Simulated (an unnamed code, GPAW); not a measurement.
# Optical response of a layer of Sn2SeS (model structure), part 2 of 2

Aim: how much light one layer of Sn2SeS (model structure) absorbs, and at which energies. The structure is a model built here, which may or may not match a known phase. The cell is first relaxed with the unnamed code.

GPAW 26.7.0; DFT, PBE, plane-wave PAW (GPAW data sets), scalar-relativistic, RPA, optical limit.

So far: The starting structure; Relaxation.

### 3. Ground state

The self-consistent density comes first; it also tells whether there is a gap, which decides the occupations and the need for a Drude term.

This step: DFT, PBE, plane-wave PAW (GPAW data sets), scalar-relativistic, ground state (GPAW 26.7.0).

The cell differs from the one that the last finished run ended in (c 29.813 → 18.925 Å).

Input file gs.py:

```python
from ase import Atoms
from ase.dft.bandgap import bandgap
from gpaw import GPAW, PW, FermiDirac

atoms = Atoms(['Sn', 'Sn', 'Se', 'S'],
              cell=[[4.458275579400, 0.000000000000, 0.000000000000],
                    [0.000000000000, 4.159101157900, 0.000000000000],
                    [0.000000000000, 0.000000000000, 18.925440000000]],
              scaled_positions=[[0.025792780100, 0.000000000000, 0.574322996200],
                                [0.490096369900, 0.500000000000, 0.425677003800],
                                [0.587831187800, 0.500000000000, 0.567955740500],
                                [0.094479662100, 0.000000000000, 0.438166856300]],
              pbc=[True, True, False])
atoms.calc = GPAW(mode=PW(400), xc='PBE', kpts={'size': (5, 6, 1), 'gamma': True},
                  occupations=FermiDirac(0.05), maxiter=150, txt='gs.txt')
print('energy (eV)', atoms.get_potential_energy())
print('Fermi level (eV)', atoms.calc.get_fermi_level())
print('valence electrons', atoms.calc.get_number_of_electrons())
print('gap (eV)', bandgap(atoms.calc, output=None)[0])
print('direct gap (eV)', bandgap(atoms.calc, direct=True, output=None)[0])
atoms.calc.write('gs.gpw')
```

Command:

```sh
$ OMP_NUM_THREADS=1 python gs.py
```

Numbers of over 12 decimals in the logs are rounded to 6 here.

The program printed:

```text
__  _  _
 | _ |_)|_||  |
 |__||  | ||/\| - 26.7.0

Versions:
  Python: 3.12.14
  ASE:    3.29.0
  Numpy:  2.5.5
  Scipy:  1.18.1
  Libxc:  7.0.0

Input parameters:
  mode=PW(ecut=400.0),
  kpts=MonkhorstPack(size=(5, 6, 1), gamma=True),
  maxiter=150,
  occupations=Occupations(name='fermi-dirac', width=0.05, fixmagmom=False),
  xc=XC(name='PBE')

Diagonalizing LCAO Hamiltonian
Converting LCAO to pw mode
    .----------.
   /|          |
  / |          |
 *  |          |
 |  |          |
 |  |          |
 |  |          |
 |  |          |
 |  |          |
 |  |          |
 |  |          |
 |  |    Se    |
 |  |          |
 Sn |          |
 |  |          |
 |  |   Sn     |
 |S |          |
 |  |          |
 |  |          |
 |  |          |
 |  |          |
 |  |          |
 |  |          |
 |  .----------.
 | /          /
 |/          /
 *----------*

Atoms  # Å, Bohr magnetons
|   | symbol |        x |        y |         z |    initial magnetic moments |
| 0 |     Sn | 0.114991 | 0.000000 | 10.869315 | ( 0.0000,  0.0000,  0.0000) |
| 1 |     Sn | 2.184985 | 2.079551 |  8.056125 | ( 0.0000,  0.0000,  0.0000) |
| 2 |     Se | 2.620713 | 2.079551 | 10.748812 | ( 0.0000,  0.0000,  0.0000) |
| 3 |      S | 0.421216 | 0.000000 |  8.292501 | ( 0.0000,  0.0000,  0.0000) |

Unit cell  # Å
| periodic |        x |        y |         z |   lengths |    angles |
|      yes | 4.458276 | 0.000000 |  0.000000 |  4.458276 | 90.000000 |
|      yes | 0.000000 | 4.159101 |  0.000000 |  4.159101 | 90.000000 |
|       no | 0.000000 | 0.000000 | 18.925440 | 18.925440 | 90.000000 |

Number of symmetries: 2
Symmetry operations  # r_c * U_cc + t_c -> r_c
|   | kind |            matrix            |
| 0 |  E   |  1, 0, 0,  0, 1, 0,  0, 0, 1 |
| 1 |  σ   |  1, 0, 0,  0,-1, 0,  0, 0, 1 |

BZ-sampling:
  Number of BZ points: 30
  Number of IBZ points: 12

  Monkhorst-Pack size: [5, 6, 1]
  Monkhorst-Pack shift: [0.0, 0.083333, 0.0]

K-points  # in reciprocal-cell coordinates
|     |                                coordinates |     weight |
|   0 | (  0.00000000,   0.00000000,   0.00000000) | 0.03333333 |
|   1 | (  0.00000000,   0.16666667,   0.00000000) | 0.06666667 |
|   2 | (  0.00000000,   0.33333333,   0.00000000) | 0.06666667 |
|   3 | (  0.00000000,   0.50000000,   0.00000000) | 0.03333333 |
|   4 | (  0.20000000,   0.00000000,   0.00000000) | 0.06666667 |
|   5 | (  0.20000000,   0.16666667,   0.00000000) | 0.13333333 |
|   6 | (  0.20000000,   0.33333333,   0.00000000) | 0.13333333 |
|   7 | (  0.20000000,   0.50000000,   0.00000000) | 0.06666667 |
|   8 | (  0.40000000,   0.00000000,   0.00000000) | 0.06666667 |
|   9 | (  0.40000000,   0.16666667,   0.00000000) | 0.13333333 |
| ... |                                            |            |
|  11 | (  0.40000000,   0.50000000,   0.00000000) | 0.06666667 |

Plane wave coefficients: 6446
Cutoff: 400.0 eV

Spin-components: 1 (collinear spins)
Bands:           26
Projectors:      22
Spin-degeneracy: 2
Datatype:        complex128

Parallelization:
  kpt:    1
  domain: 1
  band:   1

Density:
  Valence electrons: 40.0
  Components: 1
  Grid points: [21 20 90]
  Charge: 0.0  # |e|

Potential:
  Grid points: [21 20 90]

species:
  Sn:
    name:    Tin
    id:
    Z:       50.0
    valence: 14
    core:    36
    charge:  0.0  # [|e|]
    compensation charges:
      type: gauss
      rc: 0.38  # [Å]
      lmax: 2
    cutoffs:
      filter: 2.23  # [Å]
      core: 2.35  # [Å]
    projectors
    | kind |    occ | energy [eV] | rcut [Å] |
    |   5s |  2.000 |     -10.538 |    1.201 |
    |   5p |  2.000 |      -3.696 |    1.270 |
    |   4d | 10.000 |     -25.845 |    1.185 |
    |    s |        |      16.674 |    1.201 |
    |    p |        |      23.515 |    1.270 |
    |    d |        |       1.367 |    1.185 |

    Using partial waves for Sn as LCAO basis

  Se:
    name:    Selenium
    id:
    Z:       34.0
    valence: 6
    core:    28
    charge:  0.0  # [|e|]
    compensation charges:
      type: gauss
      rc: 0.27  # [Å]
      lmax: 2
    cutoffs:
      filter: 1.77  # [Å]
      core: 2.67  # [Å]
    projectors
    | kind |    occ | energy [eV] | rcut [Å] |
    |   4s |  2.000 |     -17.277 |    0.847 |
    |   4p |  4.000 |      -6.512 |    1.005 |
    |    s |        |       9.935 |    0.847 |
    |    p |        |      20.699 |    1.005 |
    |    d |        |       0.000 |    0.847 |

    Using partial waves for Se as LCAO basis

  S:
    name:    Sulfur
    id:
    Z:       16.0
    valence: 6
    core:    10
    charge:  0.0  # [|e|]
    compensation charges:
      type: gauss
      rc: 0.24  # [Å]
      lmax: 2
    cutoffs:
      filter: 1.77  # [Å]
      core: 1.66  # [Å]
    projectors
    | kind |    occ | energy [eV] | rcut [Å] |
    |   3s |  2.000 |     -17.254 |    0.974 |
    |   3p |  4.000 |      -7.008 |    0.979 |
    |    s |        |       9.957 |    0.974 |
    |    p |        |      20.203 |    0.979 |
    |    d |        |       0.000 |    0.900 |

    Using partial waves for S as LCAO basis

Reference energy: -412982.538642  # eV

eigensolver:
  PPCG
  Converge bands: occupied
  niter=2

density mixing:
  MSR1-Mixer
  Pratt-step length: 0.05
  Maximum mixing coefficient: 0.75
  Old densities: 10
  SVD Regularization: 0.005
  Good broyden scale: 1.0
  Trust region scale: 1.0
  Backstep threshold: 4.0
  History deletion threshold: 6.0
  Fourier metric: weight=20.0, sigma=0.015

occupation numbers:
  Fermi-Dirac:
    width: 0.0500  # eV

poisson solver:
  ecut: 3200.0  # eV

xc functional:
  name: PBE with 2 nearest neighbor stencil

convergence criteria:
- Maximum [total energy] change in last 3 cyles: 0.0005 eV / valence electron
- Maximum integral of absolute [dens]ity change: 0.0001 electrons / valence electron
- Maximum integral of absolute [eigenst]ate change: 4e-08 eV^2 / valence electron
maximum number of iterations: 150

SCF iterations
|iter     |      energy | eigst |  dens |
|iter:   1||  -17.560563 | -0.11 |       |
|iter:   2||  -17.432476 | -1.74 | -1.21 |
|iter:   3||  -17.003150 | -1.73 | -1.26 |
|iter:   4||  -17.004247 | -2.61 | -1.76 |
|iter:   5||  -17.012031c| -2.74 | -2.14 |
|iter:   6||  -17.001045c| -3.05 | -2.25 |
|iter:   7||  -17.000700c| -4.19 | -2.78 |
|iter:   8||  -17.000720c| -5.77 | -3.36 |
|iter:   9||  -17.000723c| -6.67 | -3.80 |
|iter:  10||  -17.000724c| -7.48c| -4.41c|

Converged in 10 steps
Energy contributions relative to reference atoms: (reference = -412982.538642)

Energy contributions:
  Kinetic:          25.442877
  Coulomb:         -26.858497
  Zero:              0.143454
  External:          0.000000
  Xc:              -15.728558
  Entropy:          -0.000001
  Spinorbit:         0.000000
  ----------------------------
  Free energy:     -17.000724
  Extrapolated:    -17.000724

dipole moment: (-20.271360, -27.450882, -0.004654)  # |e|*Ang

Fermi level: -0.880
Eigenvalues  # (at kpt = [0.000, 0.000, 0.000])
| band index |      eig [eV] | occ [0-2] |
|          0 |       -22.687 |     2.000 |
|        ... |               |           |
|         12 |        -7.878 |     2.000 |
|         13 |        -6.381 |     2.000 |
|         14 |        -5.071 |     2.000 |
|         15 |        -4.623 |     2.000 |
|         16 |        -4.505 |     2.000 |
|         17 |        -3.281 |     2.000 |
|         18 |        -3.248 |     2.000 |
|         19 |        -1.918 |     2.000 |
|         20 |         0.072 |     0.000 |
|         21 |         1.431 |     0.000 |
|         22 |         2.235 |     0.000 |
|         23 |         2.419 |     0.000 |
|         24 |         2.757 |     0.000 |
|         25 |         3.173 |     0.000 |

Gap: 1.272 eV
Transition (v -> c):
  (s=0, k=8, n=19, [0.40, 0.00, 0.00]) -> (s=0, k=3, n=20, [0.00, 0.50, 0.00])
Direct/indirect transitions are different
Direct gap: 1.293 eV
Transition at: (s=0, k=8, n=19, [0.40, 0.00, 0.00])
vacuum-level: 2.987  # V

--- standard output ---
energy (eV) -17.000724
Fermi level (eV) -0.879713
valence electrons 40.0
gap (eV) 1.271759
direct gap (eV) 1.292709
```

This step gave:

- energy: -17.00 eV
- Fermi energy: -0.8797 eV
- gap on the k-mesh: 1.272 eV
- direct gap on the mesh: 1.293 eV
- electrons: 40

There is a gap, 1.27 eV on this mesh (points off the mesh can give less), so no carriers' term is needed.

### 4. Bands for the response

At the fixed density, many empty bands are solved on the mesh of the response, since the spectrum sums over them.

This step: DFT, PBE, plane-wave PAW (GPAW data sets), scalar-relativistic, bands at fixed density (GPAW 26.7.0).

Input file nscf.py:

```python
from ase.dft.bandgap import bandgap
from gpaw import GPAW, FermiDirac

calc = GPAW('gs.gpw').fixed_density(kpts={'size': (14, 15, 1), 'gamma': True}, nbands=80, convergence={'bands': 74},
                                    occupations=FermiDirac(0.001), txt='nscf.txt')
print('gap (eV)', bandgap(calc, output=None)[0])
print('direct gap (eV)', bandgap(calc, direct=True, output=None)[0])
print('top band over the Fermi level (eV)', min(calc.get_eigenvalues(kpt=k)[73] for k in range(len(calc.get_ibz_k_points()))) - calc.get_fermi_level())
calc.write('full.gpw', mode='all')
```

Command:

```sh
$ OMP_NUM_THREADS=1 python nscf.py
```

The program printed:

```text
Diagonalizing LCAO Hamiltonian
Converting LCAO to pw mode
convergence criteria:
- Maximum integral of absolute [eigenst]ate change: 4e-08 eV^2 / valence electron
maximum number of iterations: 150

SCF iterations
|iter     |      energy | eigst |  dens |
|iter:   1||             | +3.44 |       |
|iter:   2||             | +2.12 |       |
|iter:   3||             | +1.37 |       |
|iter:   4||             | +0.56 |       |
|iter:   5||             | -0.10 |       |
|iter:   6||             | -0.62 |       |
|iter:   7||             | -1.18 |       |
|iter:   8||             | -1.64 |       |
|iter:   9||             | -2.16 |       |
|iter:  10||             | -2.63 |       |
|iter:  11||             | -3.14 |       |
|iter:  12||             | -3.62 |       |
|iter:  13||             | -4.12 |       |
|iter:  14||             | -4.58 |       |
|iter:  15||             | -5.08 |       |
|iter:  16||             | -5.52 |       |
|iter:  17||             | -5.98 |       |
|iter:  18||             | -6.40 |       |
|iter:  19||             | -6.81 |       |
|iter:  20||             | -7.14 |       |
|iter:  21||             | -7.50c|       |
SCF steps: 21
  __  _  _
 | _ |_)|_||  |
 |__||  | ||/\| - 26.7.0

Versions:
  Python: 3.12.14
  ASE:    3.29.0
  Numpy:  2.5.5
  Scipy:  1.18.1
  Libxc:  7.0.0

Input parameters:
  mode=PW(ecut=400.0),
  convergence={'bands': 74},
  gpts=array([21, 20, 90]),
  kpts=MonkhorstPack(size=(14, 15, 1), gamma=True),
  maxiter=150,
  nbands=80,
  occupations=Occupations(name='fermi-dirac', width=0.001, fixmagmom=False),
  parallel={},
  xc=XC(name='PBE')

--- standard output ---
gap (eV) 1.204492
direct gap (eV) 1.333741
top band over the Fermi level (eV) 16.123568
```

Numbers from this step:

| Item | Value |
| --- | --- |
| gap on the k-mesh | 1.204 eV |
| direct gap on the mesh | 1.334 eV |

### 5. Dielectric function, RPA

Local fields let the induced charge screen the field inside the cell, which as a rule lowers ε, most along directions where the density is uneven.

This step: DFT, PBE, plane-wave PAW (GPAW data sets), scalar-relativistic, RPA, optical limit (GPAW 26.7.0).

Input file df.py:

```python
from gpaw.response.df import DielectricFunction

df = DielectricFunction('full.gpw', frequencies={'type': 'nonlinear', 'domega0': 0.03, 'omega2': 8},
                        ecut=50,
                        eta=0.05,
                        nbands=74,
                        truncation='2D',
                        txt='df.txt')
for direction in ['x', 'y', 'z']:
    df.get_polarizability(xc='RPA', direction=direction, filename=f'df_{direction}.csv')
```

Command:

```sh
$ OMP_NUM_THREADS=1 python df.py
```

The program printed:

```text
Using integrator: PointIntegrator
NonLinearFrequencyDescriptor(from 0.000 to 39.674 eV, 434 points)
Nonperiodic BCs:  [False False  True]
Using integrator: PointIntegrator
NonLinearFrequencyDescriptor(from 0.000 to 39.674 eV, 434 points)
Nonperiodic BCs:  [False False  True]

Calculating chi0 body with:
    Ground state adapter containing:
    Number of spins: 1
    Number of kpoints: 210
    Number of irreducible kpoints: 64
    Number of completely occupied states: 20
    Number of partially occupied states: 20

    Linear response parametrization:
    q_c: [0.0, 0.0, 0.0]
    Number of frequency points: 434
    Planewave cutoff: 50.0
    Number of bands: 74
    Number of planewaves: 301
    Broadening (eta): 0.05

Integrating chi0 body.

Symmetries of q_c:
    Direct symmetries (Uq -> q): 2
    Indirect symmetries (TUq -> q): 2
In total 4 allowed symmetries.

64 groups of equivalent kpoints. 69.523810% reduction.

Integral kind: spectral function

Calculating chi0 optical extensions with:
    Ground state adapter containing:
    Number of spins: 1
    Number of kpoints: 210
    Number of irreducible kpoints: 64
    Number of completely occupied states: 20
    Number of partially occupied states: 20

    Linear response parametrization:
    Number of frequency points: 434
    Planewave cutoff: 50.0
    Number of bands: 74
    Number of planewaves: 301
    Broadening (eta): 0.05
Integrating chi0 head and wings.

Symmetries of q_c:
    Direct symmetries (Uq -> q): 2
    Indirect symmetries (TUq -> q): 2
In total 4 allowed symmetries.

64 groups of equivalent kpoints. 69.523810% reduction.

Integral kind: spectral function wings
```

Read-outs, printed or worked out from the files:

* static polarisability along x: 6.470 Å

Some rows of df_x.csv (energy; Re and Im without local fields; Re and Im with them):

```text
0.000000, 7.457544, -0.000000, 6.469747, -0.000000
0.460735, 7.736955, 0.064623, 6.706148, 0.054656
0.943989, 8.958213, 0.228368, 7.738303, 0.192991
1.451455, 11.078415, 3.509187, 9.450667, 2.976581
1.984998, 15.637924, 6.922461, 12.918346, 5.214336
2.546682, 1.121487, 12.375163, 2.477082, 11.773027
3.138794, -1.438682, 6.891843, -1.844154, 6.772441
3.763875, -2.846952, 5.910125, -2.425898, 5.448104
4.424758, -3.126885, 4.496874, -2.718162, 4.165592
5.124608, -2.309490, 2.742397, -2.109837, 2.487536
5.866977, -1.393731, 1.959972, -1.349111, 1.711184
6.655862, -1.269052, 2.235292, -1.106861, 1.835312
7.495775, -1.356308, 1.011008, -1.419785, 0.931350
8.391833, -0.968458, 1.350485, -0.837800, 0.851336
9.349861, -1.229065, 1.235749, -0.699220, 0.918864
10.376517, -1.075340, 0.764857, -0.752220, 0.742695
11.479449, -1.023889, 0.518112, -0.747998, 0.699140
12.667487, -0.869378, 0.325497, -0.773179, 0.513034
13.950874, -0.655377, 0.228661, -0.594874, 0.250656
15.341572, -0.547129, 0.187174, -0.444070, 0.195196
```

The absorbance of the free sheet has structure finer than the step of the table below, so its rows give means over 0.5 eV, whole bins alone (the curve runs from 0 to 16.0 eV). Peaks (eV: height): E ∥ x 2.24: 18.8, 3.02: 16.7, 3.30: 14.7, 4.29: 12.2, 5.03: 8.83, 8.96: 6.35; E ∥ y 2.28: 18.0, 2.90: 17.5, 3.55: 15.9, 3.89: 14.2, 4.38: 11.8, 6.66: 8.74, 7.97: 7.77.

Sum at mesh points, not converged in k; values under the direct gap are tails of Lorentzian lines. Table of absorbance of the free sheet by photon energy; means over each step:

```csv
photon energy (eV),E ∥ x (%),E ∥ y (%)
0.5,0.0225,0.0202
1.0,0.239,0.132
1.5,2.99,3.05
2.0,7.95,8.25
2.5,15.4,14.7
3.0,13.8,14.7
3.5,13.0,12.9
4.0,10.1,11.1
4.5,9.52,10.1
5.0,7.36,8.26
5.5,6.79,7.59
6.0,6.14,7.67
6.5,6.45,7.50
7.0,6.45,6.15
7.5,4.80,4.95
8.0,5.40,6.30
8.5,4.77,5.52
9.0,5.58,5.59
9.5,5.42,4.77
10.0,4.86,4.05
10.5,4.90,3.91
11.0,5.07,3.86
11.5,4.80,3.62
12.0,4.08,3.64
12.5,3.74,3.18
13.0,3.05,2.68
13.5,2.55,2.34
14.0,2.23,2.09
14.5,2.18,2.08
15.0,1.93,2.03
15.5,1.85,1.78
```

The Im polarisability per area has structure finer than the step of the table below, so its rows give means over 0.5 eV, whole bins alone (the curve runs from 0 to 16.0 eV). Peaks (eV: height): E ∥ x 2.24: 16.5, 3.02: 10.5; E ∥ y 1.59: 6.33, 2.24: 15.4, 2.90: 11.6, 3.55: 8.44; E ∥ z 8.27: 0.291.

Sum at mesh points, not converged in k; values under the direct gap are tails of Lorentzian lines. The Im polarisability per area by photon energy; means over each step:

```csv
photon energy (eV),E ∥ x (Å),E ∥ y (Å),E ∥ z (Å)
0.5,0.0637,0.0576,1.5e-4
1.0,0.344,0.197,3.4e-4
1.5,3.20,3.17,0.00105
2.0,6.83,7.09,0.00267
2.5,11.7,11.0,0.00623
3.0,8.49,9.27,0.0177
3.5,6.79,6.75,0.0176
4.0,4.45,4.98,0.0200
4.5,3.73,3.95,0.0267
5.0,2.51,2.84,0.0338
5.5,2.08,2.35,0.0599
6.0,1.72,2.18,0.0680
6.5,1.67,1.96,0.0576
7.0,1.55,1.48,0.0617
7.5,1.07,1.09,0.0923
8.0,1.12,1.32,0.217
8.5,0.927,1.08,0.211
9.0,1.03,1.04,0.182
9.5,0.949,0.831,0.142
10.0,0.803,0.664,0.152
10.5,0.772,0.608,0.181
11.0,0.764,0.574,0.231
11.5,0.690,0.514,0.237
12.0,0.558,0.495,0.290
12.5,0.489,0.413,0.314
13.0,0.380,0.333,0.390
13.5,0.305,0.280,0.442
14.0,0.256,0.239,0.577
14.5,0.242,0.230,0.679
15.0,0.207,0.218,0.856
15.5,0.191,0.184,1.01
```

### 6. Summary of results

```json
{
  "static polarisability along x": "6.47 Å"
}
```

**Reading.** At this level (PBE, RPA) the Sn2SeS sheet has a static in-plane polarisability of 6.47 Å and absorbs 18.7 % of green light at normal incidence (E ∥ x). On the mesh the gap is 1.20 eV and the least direct gap 1.33 eV, so on this mesh the band edges lie at different points. Excitons and phonon-assisted transitions are missing; PBE gaps are as a rule too small, which pulls the onset down and the polarisability up. Spin-orbit coupling is left out although heavy atoms are present. The curves end at 16 eV, about where the summed bands run out. GPAW gives the polarisability directly, with the Coulomb interaction cut off across the sheet. The sum runs over mesh points 0.10 Å⁻¹ apart with no interpolation, so peaks are partly noise of the mesh and static values carry its error. Besides steps told in other documents, this task had 2 steps that the program refused or didn't finish; those not told in a step above aren't shown.

[Machine, clock and banner lines and Python warnings are left out of the logs.]

[Logs are printed without paths, hosts, clocks, repeated set-up lines and the standing remarks that a program may print on its own settings, such as how far it seeks lower states.]

[Hosts, paths, dates, database ids (printed as entryN), source tags and the programs' standing remarks are cut or masked in the printed files.]
